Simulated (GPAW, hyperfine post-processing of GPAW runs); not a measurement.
# Reading the 15N spectrum of Ca2NiN2

Calculated values: DFT, revPBE+U, plane-wave PAW, GPAW setups, collinear spin, scalar-relativistic (GPAW), contact and point-dipole shifts scaled to 298 K with Θ = 0 K (a pure Curie law); spin-only moments, above the ordering temperature.

```
Ni Ca N
1.0
     0.00000   -7.14412    0.00000
     3.57206    0.00000    0.00000
    -1.78603    1.78603    6.09727
Ni Ca N
2 4 4
Cartesian
  0.0000 0.0000 0.0000
  0.0000 -3.5721 0.0000
  1.7860 -1.7860 1.8810
  1.7860 -5.3581 1.8810
  0.0000 0.0000 4.2163
  0.0000 -3.5721 4.2163
  1.7860 -1.7859 4.3168
  1.7860 -5.3580 4.3168
  0.0000 -0.0001 1.7804
  0.0000 -3.5722 1.7804
```

15N MAS at 9.4 T (40.6 MHz), 40 kHz, 298 K; contact and dipolar shift alone, no orbital or quadrupolar part; lines under 1.5 % of the strongest are left out. Lines of the NMR spectrum (strongest = 100):

| position (ppm) | intensity |
| --- | --- |
| 107.5 | 3.2 |
| 1093.1 | 40 |
| 2078.8 | 100 |
| 3064.4 | 22 |
| 4050.1 | 11 |

**Question.** Which lines are isotropic ones rather than spinning sidebands, and which N atoms give them?

Sidebands are spaced by 986 ppm (the spinning rate over the resonance of 40.6 MHz). An isotropic line need not be the tallest: it is the area-weighted centre of its own family of sidebands, and the one that stays put when the rate is changed. Isotropic shifts: 2079 ppm for atom 7 and the 3 atoms equivalent to it (bonded to 1 Ni at 1.78 Å), reduced anisotropy 1933 ppm.

Cost of the run (GPAW, SCF, revPBE+U, spin-polarised, Ca2NiN2, 10 atoms, k-mesh 3×6×6, cutoff 500 eV): 8.9 min of wall time on 4 MPI ranks of Arm Neoverse V1, shared host.

[Logs are printed without paths, hosts, clocks, repeated set-up lines and the standing remarks that a program may print on its own settings, such as how far it seeks lower states.]

[Hosts, paths, dates, database ids (printed as entryN), source tags and the programs' standing remarks are cut or masked in the printed files.]
